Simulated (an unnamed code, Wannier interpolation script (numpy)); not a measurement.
# FeNi: Hall response under strain

How sensitive is the Hall response of FeNi to the lattice?

Main program and level: unnamed code; PBE, plane waves, spinors with spin–orbit coupling; Wannier interpolation.

Most raw output is cut from this account.

### Step 1. Starting point

Symmetry: Cmmm, No. 65, orthorhombic system. Conventional cell: a = 2.874 Å, b = 3.963 Å, c = 3.949 Å, α = 90.00°, β = 90.00°, γ = 90.00°. Nearest to Fe lie 4 Ni at 2.44 Å and 4 Fe at 2.45 Å. Ni has 4 Fe at 2.44 Å and 4 Ni at 2.45 Å nearest. Farther neighbours are not listed.

The cell is taken from the Materials Project. The cell comes from a database of computed structures and need not be a phase that has been made.

### Step 2. SCF on spinors, the unnamed code

Without spin–orbit coupling the anomalous Hall conductivity of a collinear magnet vanishes, so the run uses two-component states. It also sets the energy scale for the windows of the Wannier step. With the coupling on, the direction of the moments lowers the symmetry and decides which components may be finite. A path through the zone is solved too, as a test for the model.

Starting order: parallel moments, majority spin along (0.00, 0.00, 1.00).

File input.yaml:

```yaml
crystal:
  lattice:
    - [1.437016, -1.981312, 0.0]
    - [1.437016, 1.981312, 0.0]
    - [0.0, 0.0, 3.949288]
  atoms:
    - { symbol: Fe, position: [0.0, 0.0, 0.0], spin: 2.8, spin_axis: [0.0, 0.0, 1.0] }
    - { symbol: Ni, position: [0.5, 0.5, 0.5], spin: 1.0, spin_axis: [0.0, 0.0, 1.0] }
kpoints:
  mp_grid: { grid: [9, 9, 5] }
  band_path:
    path:
      - [0.0, 0.0, 0.0]
      - [-0.5, 0.5, 0.0]
      - [-0.3815096059, 0.6184903941, 0.0]
      - [0.3815096059, 0.3815096059, 0.0]
      - [0.0, 0.0, 0.0]
      - [0.0, 0.0, 0.5]
    npoints: 15
scf:
  occupations: { method: fermi_dirac, width: 0.05 }
  n_extra_bands: 20
  max_iter: 120
hamiltonian:
  xc: pbe
  pseudopotentials: { kind: nc_fr }
magnetization:
  noncollinear: true
  spin_orbit: true
basis:
  ecutwfc: 1070.0
output:
  write_bands: true
  eigenvalues: true
checkpoint:
  write: ck
```

Started as:

```sh
dft run input.yaml --threads 2 --pin off --max-ram 5120MiB --backend cpu --events-out ev --progress --plain --runs-dir out
```

Wall time 85 s (2 threads of Arm Neoverse V1, shared host); peak memory 0.66 GiB.

Numbers from this step:

| Property | Result |
| --- | --- |
| Fermi energy | 18.60 eV |
| magnetization | 3.256 μB |

The run ends ferromagnetic, in the typed pattern.

The cutoff lies under the one recommended for these potentials, to save time; total energies need not be converged at it.

### Step 3. The Wannier set

The dense sums are done on a tight-binding model made from this coarse mesh. The frozen window covers the Fermi energy, where the model has to be best; the outer window reaches high to give the trial orbitals states to project on.

Trial orbitals: Fe 4s, Fe 4p, Fe 3d, Ni 4s, Ni 4p and Ni 3d (36 spinor functions). The windows are counted from the Fermi energy of the run before: outer to 48.0 eV above it, frozen to 3.0 eV.

input.yaml, the sections that differ from step 2:

```yaml
kpoints:
  mp_grid: { grid: [9, 9, 5] }
checkpoint:
  read: ck
  post_process_only: true
output:
  wannier:
    kmesh: [6, 6, 4]
    projections:
      - { species: Fe, l: s, shell: 4 }
      - { species: Fe, l: p, shell: 4 }
      - { species: Fe, l: d, shell: 3 }
      - { species: Ni, l: s, shell: 4 }
      - { species: Ni, l: p, shell: 4 }
      - { species: Ni, l: d, shell: 3 }
    seedname: w
    disentanglement: { window: [9.47, 66.6], frozen_window: [9.47, 21.6] }
# crystal, scf, hamiltonian, magnetization, basis: as in step 2
```

Wall time 3.3 min (2 threads); peak memory 1.7 GiB; 6.4 min of CPU time.

The run warns that some states missed the solver's threshold; the test on the path below shows whether that reached the model.

The run wrote the overlaps, projections and energies for the next step.

### Step 4. Berry-phase sums

The Berry curvature peaks sharply where spin–orbit coupling splits states near the Fermi energy, so the sum is repeated on finer meshes, and a temperature smooths the occupation step.

A script picks the subspace from the projections, lowers the spread by a short descent, and takes spin and orbital operators from the orthonormalised projections. Pairs of states closer than 0.02 eV are damped in the spin and orbital sums (the key broadening serves the optics alone). Meshes are rounded to multiples of the Wannier mesh, and the results are averaged over the point group, which imposes its zeros and equalities. The tops of the windows are set anew from the energies on the Wannier mesh. Vectors are given as (σ_yz, σ_zx, σ_xy). The axis is that of the majority spin, which the programs print as a positive magnetization (up less down electrons); the magnetic moment of electrons points against their spin, so papers that count along it give the other sign.

File berry.in:

```
seed = w
model = projections
fermi_energy = 18.60118
temperature = 300
threads = 2
electrons = 18
moments = 0.000 -0.000 2.580  -0.000 0.000 0.677
meshes = 12 12 8  30 30 20  42 42 28
reduce_mesh = true
outer_window = 9.47 65.64
frozen_window = 9.47 21.60
subspace_iterations = 15
spread_steps = 150
start = atomic
broadening = 0.1
plane = -0.5 -0.0 -0.5  1 0 0  0 0 1
plane_points = 61
node_window = 0.2
node_mesh = 14
tight_binding_limit = true
bands_file = bands.tsv
path = 0 0 0  -0.5 0.5 0  -0.38150961 0.61849039 0  0.38150961 0.38150961 0  0 0 0  0 0 0.5
check_window = 1.5
```

Started as:

```sh
python berry.py berry.in
```

Run time: 71 s. Hardware: 2 threads; peak memory 0.71 GiB; 98 s of CPU time.

Counting electrons on the dense mesh moves the Fermi energy by -24 meV from the typed one; the mesh and smearing of the self-consistent run and the miss of the model all enter. All sums of the script use the moved value.

The model follows the run's bands within 1.5 eV of the Fermi energy to 5.4 meV r.m.s. and 50 meV at worst, inside the 50 and 400 meV that were set as limits.

On the meshes from coarse to fine the Hall conductivity along the spin axis at 300 K reads -311, -852 and -675 S/cm. The last step changes it by about 26 %, so the sum is not converged.

On the meshes from coarse to fine the spin Hall component z:xy at 300 K reads 91, -127 and -8 (hbar/e) S/cm. The value is small, and the last step changes it by about 119.

T = 300 K, mesh [42, 42, 28]. The anomalous Hall conductivity, xy by shift of the Fermi energy, zero at the neutral filling:

| shift of the Fermi energy (eV) | anomalous Hall conductivity, xy (S/cm) |
| --- | --- |
| -1.50 | -878 |
| -1.40 | -565 |
| -1.35 | -822 |
| -1.25 | -1758 |
| -1.20 | -1383 |
| -1.10 | -2358 |
| -1.00 | -1112 |
| -0.95 | -890 |
| -0.85 | -858 |
| -0.75 | -1075 |
| -0.70 | -1280 |
| -0.60 | -997 |
| -0.55 | -626 |
| -0.45 | -714 |
| -0.35 | -821 |
| -0.30 | -690 |
| -0.20 | -562 |
| -0.10 | -760 |
| -0.05 | -882 |
| 0.00 | -675 |
| 0.05 | -710 |
| 0.10 | -787 |
| 0.20 | -534 |
| 0.30 | -371 |
| 0.35 | -327 |
| 0.45 | -180 |
| 0.55 | -88.9 |
| 0.60 | -64.6 |
| 0.70 | 137 |
| 0.75 | 176 |
| 0.85 | -59.7 |
| 0.95 | -68.7 |
| 1.00 | 132 |
| 1.10 | -77 |
| 1.20 | -193 |
| 1.25 | -392 |
| 1.35 | -286 |
| 1.40 | -91.1 |
| 1.50 | 59.3 |

T = 300 K, mesh [42, 42, 28]. Table of spin Hall conductivity, z:xy by shift of the Fermi energy, zero at the neutral filling:

| shift of the Fermi energy (eV) | spin Hall conductivity, z:xy ((hbar/e) S/cm) |
| --- | --- |
| -1.50 | -389 |
| -1.35 | 260 |
| -1.20 | 575 |
| -1.05 | 259 |
| -0.95 | 154 |
| -0.80 | 94.2 |
| -0.65 | 447 |
| -0.50 | 376 |
| -0.35 | 290 |
| -0.20 | 107 |
| -0.05 | -11.3 |
| 0.00 | -8.3 |
| 0.05 | -40.8 |
| 0.20 | 9 |
| 0.35 | 28.7 |
| 0.50 | 62.1 |
| 0.65 | 141 |
| 0.80 | 125 |
| 0.95 | 88.2 |
| 1.05 | 79 |
| 1.20 | -5.7 |
| 1.35 | -38.9 |
| 1.50 | 40.3 |

### Step 5. SCF on spinors, the unnamed code

The cell is changed (axial strain -0.040, counted from the unstrained cell), and the chain is run anew.

Starting order: parallel moments, majority spin along (0.00, 0.00, 1.00).

The cell differs from the one that the last finished run ended in (a 2.448 → 2.498 Å, b 2.448 → 2.498 Å, c 3.949 → 3.791 Å).

input.yaml, the sections that differ from step 3:

```yaml
crystal:
  lattice:
    - [1.46664831, -2.02216809, 0.0]
    - [1.46664831, 2.02216809, 0.0]
    - [0.0, 0.0, 3.79131648]
  atoms:
    - { symbol: Fe, position: [0.0, 0.0, 0.0], spin: 2.8, spin_axis: [0.0, 0.0, 1.0] }
    - { symbol: Ni, position: [0.5, 0.5, 0.5], spin: 1.0, spin_axis: [0.0, 0.0, 1.0] }
kpoints:
  mp_grid: { grid: [9, 9, 6] }
  band_path:
    path:
      - [0.0, 0.0, 0.0]
      - [-0.5, 0.5, 0.0]
      - [-0.3815096056, 0.6184903944, 0.0]
      - [0.3815096056, 0.3815096056, 0.0]
      - [0.0, 0.0, 0.0]
      - [0.0, 0.0, 0.5]
    npoints: 15
output:
  write_bands: true
  eigenvalues: true
checkpoint:
  write: ck
# scf, hamiltonian, magnetization, basis: as in step 3
```

Started as:

```sh
dft run input.yaml --threads 2 --pin off --max-ram 5120MiB --backend cpu --events-out ev --progress --plain --runs-dir out
```

Wall time 1.9 min (2 threads); peak memory 0.78 GiB; 3.7 min of CPU time.

Read from the output:

```
Fermi energy  : 18.65 eV
magnetization : 3.347 μB
```

The run ends ferromagnetic, in the typed pattern.

### Step 6. The Wannier set

The Wannier step is made anew for this run.

Trial orbitals: Fe 4s, Fe 4p, Fe 3d, Ni 4s, Ni 4p and Ni 3d (36 spinor functions). The windows are counted from the Fermi energy of the run before: outer to 48.0 eV above it, frozen to 3.0 eV.

input.yaml, the sections that differ from step 5:

```yaml
kpoints:
  mp_grid: { grid: [9, 9, 6] }
checkpoint:
  read: ck
  post_process_only: true
output:
  wannier:
    kmesh: [6, 6, 4]
    projections:
      - { species: Fe, l: s, shell: 4 }
      - { species: Fe, l: p, shell: 4 }
      - { species: Fe, l: d, shell: 3 }
      - { species: Ni, l: s, shell: 4 }
      - { species: Ni, l: p, shell: 4 }
      - { species: Ni, l: d, shell: 3 }
    seedname: w
    disentanglement: { window: [9.46, 66.65], frozen_window: [9.46, 21.65] }
# crystal, scf, hamiltonian, magnetization, basis: as in step 5
```

The job ended after 3.7 min (2 threads; peak memory 1.7 GiB; 7.2 min of CPU time).

The run warns that some states missed the solver's threshold; the test on the path below shows whether that reached the model.

The run wrote the overlaps, projections and energies for the next step.

### Step 7. Interpolation on dense meshes

The script again builds its own model from the overlaps and sums it.

File berry.in:

```
seed = w
model = projections
fermi_energy = 18.65152
temperature = 300
threads = 2
electrons = 18
moments = -0.000 -0.000 2.621  0.000 0.000 0.726
meshes = 12 12 8  30 30 20  42 42 28
reduce_mesh = true
outer_window = 9.46 65.84
frozen_window = 9.46 21.65
subspace_iterations = 15
spread_steps = 150
start = atomic
broadening = 0.2
plane = -0.5 -0.5 -0.0  1 0 0  0 1 0
plane_points = 61
node_window = 0.2
node_mesh = 14
tight_binding_limit = true
bands_file = bands.tsv
path = 0 0 0  -0.5 0.5 0  -0.38150961 0.61849039 0  0.38150961 0.38150961 0  0 0 0  0 0 0.5
check_window = 1.5
```

Started as:

```sh
python berry.py berry.in
```

Wall time 72 s (2 threads); peak memory 0.69 GiB; 99 s of CPU time.

Counting electrons on the dense mesh moves the Fermi energy by -30 meV from the typed one; the mesh and smearing of the self-consistent run and the miss of the model all enter. All sums of the script use the moved value.

The model follows the run's bands within 1.5 eV of the Fermi energy to 5.9 meV r.m.s. and 65 meV at worst, inside the 50 and 400 meV that were set as limits.

On the meshes from coarse to fine the Hall conductivity along the spin axis at 300 K reads -261, -435 and -443 S/cm. The last step changes it by about 2 %.

On the meshes from coarse to fine the spin Hall component z:xy at 300 K reads 35, -72 and 8 (hbar/e) S/cm. The value is small, and the last step changes it by about 80.

### Step 8. The other members

The remaining members follow the same steps, on meshes that follow the cell. Their meshes and the values on the three meshes of the zone sum are listed; a run whose values don't stand shows the reason.

| run | SCF mesh | Wannier mesh | finest sum | net moment (μB) | Hall value where the run is magnetic, else spin Hall, on the three meshes |
| --- | --- | --- | --- | --- | --- |
| axial strain +0.040 | 9×9×5 | 6×6×4 | 42×42×28 | 3.25 | -665, -796, -691 |
| volume strain -0.060 | 9×9×6 | 6×6×4 | 42×42×28 | 3.21 | -757, -819, -850 |
| axial strain +0.020 | 9×9×5 | 6×6×4 | 42×42×28 | 3.26 | -499, -984, -579 |

### Step 9. The runs together

| run | Hall conductivity along the spin axis (S/cm) | spin Hall conductivity ((hbar/e) S/cm) | miss along the path near the Fermi energy, r.m.s. (eV) | core-minutes |
| --- | --- | --- | --- | --- |
| unstrained | -675 | -8 | 0.00545 | 12 |
| axial strain -0.040 | -443 | 8 | 0.00585 | 14 |
| axial strain +0.040 | -691 | -21 | 0.00881 | 12 |
| volume strain -0.060 | -850 | 12 | 0.00967 | 10 |
| axial strain +0.020 | -579 | -9 | 0.00679 | 18 |

The runs together. Anomalous Hall conductivity against shift of the Fermi energy, zero at the neutral filling:

| shift of the Fermi energy (eV) | unstrained (S/cm) | axial strain -0.040 (S/cm) | axial strain +0.040 (S/cm) | volume strain -0.060 (S/cm) | axial strain +0.020 (S/cm) |
| --- | --- | --- | --- | --- | --- |
| -1.4 | -565 | -1357 | -799 | -865 | -725 |
| -1.2 | -1383 | -995 | -966 | -1469 | -1282 |
| -1.0 | -1112 | -947 | -343 | -623 | -537 |
| -0.8 | -946 | -1083 | -880 | -854 | -710 |
| -0.6 | -997 | -323 | -1067 | -582 | -1373 |
| -0.4 | -600 | -635 | -520 | -765 | -472 |
| -0.2 | -562 | -465 | -649 | -703 | -582 |
| 0.0 | -675 | -443 | -691 | -850 | -579 |
| 0.2 | -534 | -423 | -634 | -460 | -521 |
| 0.4 | -243 | -174 | -477 | -255 | -274 |
| 0.6 | -64.6 | -62.5 | -180 | -56.7 | 274 |
| 0.8 | 83.7 | 306 | -170 | 21.1 | -117 |
| 1.0 | 132 | -102 | -5.3 | 1.6 | 51.9 |
| 1.2 | -193 | -168 | -127 | -39.5 | -228 |
| 1.4 | -91.1 | 179 | -116 | -328 | -131 |

### Step 10. Summary of results

```json
{"Hall conductivity along the spin axis, unstrained": "-675 S/cm, in doubt", "Hall conductivity along the spin axis, axial strain -0.040": "-443 S/cm", "Hall conductivity along the spin axis, axial strain +0.040": "-691 S/cm, in doubt", "Hall conductivity along the spin axis, volume strain -0.060": "-850 S/cm", "Hall conductivity along the spin axis, axial strain +0.020": "-579 S/cm, in doubt"}
```

What this shows: The Hall conductivity along the spin axis spans -850 to -443, but some of these values are in doubt, so no trend is shown. Atoms moved with the cell and were not relaxed. In doubt for unstrained: the Hall value (not converged in the mesh) and the spin Hall value (not converged in the mesh; on the coarsest mesh the averaging over the point group removed a part that isn't small against it). In doubt for axial strain -0.040: the spin Hall value (not converged in the mesh; on the coarsest mesh the averaging over the point group removed a part that isn't small against it). In doubt for axial strain +0.040: the Hall value (not converged in the mesh) and the spin Hall value (not converged in the mesh; on the coarsest mesh the averaging over the point group removed a part that isn't small against it). In doubt for volume strain -0.060: the spin Hall value (not converged in the mesh; on the coarsest mesh the averaging over the point group removed a part that isn't small against it). In doubt for axial strain +0.020: the Hall value (not converged in the mesh) and the spin Hall value (not converged in the mesh; on the coarsest mesh the averaging over the point group removed a part that isn't small against it). The net moments of the self-consistent runs, an atom, are 1.63 μB (unstrained), 1.67 μB (axial strain -0.040), 1.63 μB (axial strain +0.040), 1.60 μB (volume strain -0.060) and 1.63 μB (axial strain +0.020). The last mesh step of the sums reaches 406 S/cm, and differences under that aren't resolved. Some of the Wannier steps also ran the program's own minimisation, which adds to their cost and isn't used in the sums. Axial strain changes the main axis by the stated share at fixed volume. Only the intrinsic part is computed; wherever there are carriers, scattering adds side-jump and skew parts of either sign. The typed magnetic state was kept; it was not shown to be the lowest, and a real sample may order otherwise. The cell comes from a database of computed structures and need not be a phase that has been made.

[Logs and program files are shortened in this print: banners, set-up blocks, solver, clock and traceback lines can be left out without a mark of their own.]

[Logs are printed without paths, hosts, clocks, repeated set-up lines and the standing remarks that a program may print on its own settings, such as how far it seeks lower states.]

[Hosts, paths, dates, database ids (printed as entryN), source tags and the programs' standing remarks are cut or masked in the printed files.]

[Where a cell is said to come from a database of computed structures, the database is the Materials Project.]

[Lattice constants of own cells that a recipe calls measured were typed without a cited source.]
